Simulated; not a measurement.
# SnO2 (Cassiterite, P4_2/mnm): pressure against volume, fitted and tested on a withheld row

System: SnO2 (Cassiterite, P4_2/mnm), 4 O and 2 Sn in the cell. From the study “SnO2 (Cassiterite, P4_2/mnm): zone-centre modes under pressure”.

Method: DFT PBE, scalar-relativistic, plane waves, PAW; PAW set soft_1. Settings shared by all rows: cutoff 420 eV. Spin-orbit coupling is left out, which can matter for the heavy elements here. Only the zone centre was solved, so an instability at another wavevector cannot show here.

Each row is one cell with its response, relaxed at fixed volume as far as symmetry leaves anything free; energies are extrapolated to zero smearing, and E0 is that at rest; the axis is the Cartesian z axis of the cell; imaginary frequencies occur in the series; shape and atoms are relaxed in each cell where symmetry leaves them free.

Results; the value marked ? is withheld:

```csv
volume (Å³/atom),pressure (GPa)
11.319,23.28
11.571,17.43
11.822,12.24
12.074,7.64
12.325,?
12.451,1.74
12.577,0.01
12.828,-3.12
13.08,-5.84
13.331,-8.18
```

**Question.** What pressure should the row at volume = 12.325 Å³/atom hold? Fit a suitable law to the other rows.

**Law.** The bulk modulus is B = −dP/d ln V, and it changes with volume, so the pressure is fitted as a parabola in u = ln(V/12.451). In symbols, P = c0 + c1 u + c2 u², with pressure in GPa.

**Fit.** Least squares on 9 rows gives c0 = 1.7192, c1 = -178.246 and c2 = 497.456.

```csv
volume (Å³/atom),u,computed,fit,computed − fit
11.319,-0.095318,23.28,23.229,0.051
11.571,-0.073299,17.43,17.457,-0.027
11.822,-0.051839,12.24,12.296,-0.056
12.074,-0.030747,7.64,7.670,-0.030
12.451,0,1.74,1.719,0.021
12.577,0.010069,0.01,-0.025,0.035
12.828,0.029829,-3.12,-3.155,0.035
13.08,0.049283,-5.84,-5.857,0.017
13.331,0.068291,-8.18,-8.133,-0.047
```

At V = 12.451, where u = 0, the slope gives B = −dP/d ln V = 178 GPa. The fit crosses zero pressure at u = 0.00992, V = 12.58 Å³/atom.

**Prediction.** At volume = 12.325 Å³/atom, u = -0.010171, so the law predicts 3.584 GPa. The computed value is 3.58 GPa, within one unit of its last digit of the prediction. The row lies between fitted rows, so this is an interpolation. The miss is of the size of the rounding of the printed values.

Wall times in the study that this comes from, which may hold more runs than are used here (PBE, SnO2, 6 atoms, cutoff 420 eV), all on 4 threads of Arm Neoverse N1, shared host:

| run | k-mesh | runs | wall time |
| --- | --- | --- | --- |
| cell relaxation | 4×4×6 | 1 | 6.5 s |
| cell relaxation | 6×6×8 | 1 | 20 s |
| cell relaxation | 10×10×12 | 10 | 21 to 70 s each |
| DFPT phonons and Raman tensors | 10×10×12 | 1 | 21 min |
| DFPT phonons | 10×10×12 | 9 | 8.5 to 11 min each |

[Logs are printed without paths, hosts, clocks, repeated set-up lines and the standing remarks that a program may print on its own settings, such as how far it seeks lower states.]

[Hosts, paths, dates, database ids (printed as entryN), source tags and the programs' standing remarks are cut or masked in the printed files.]
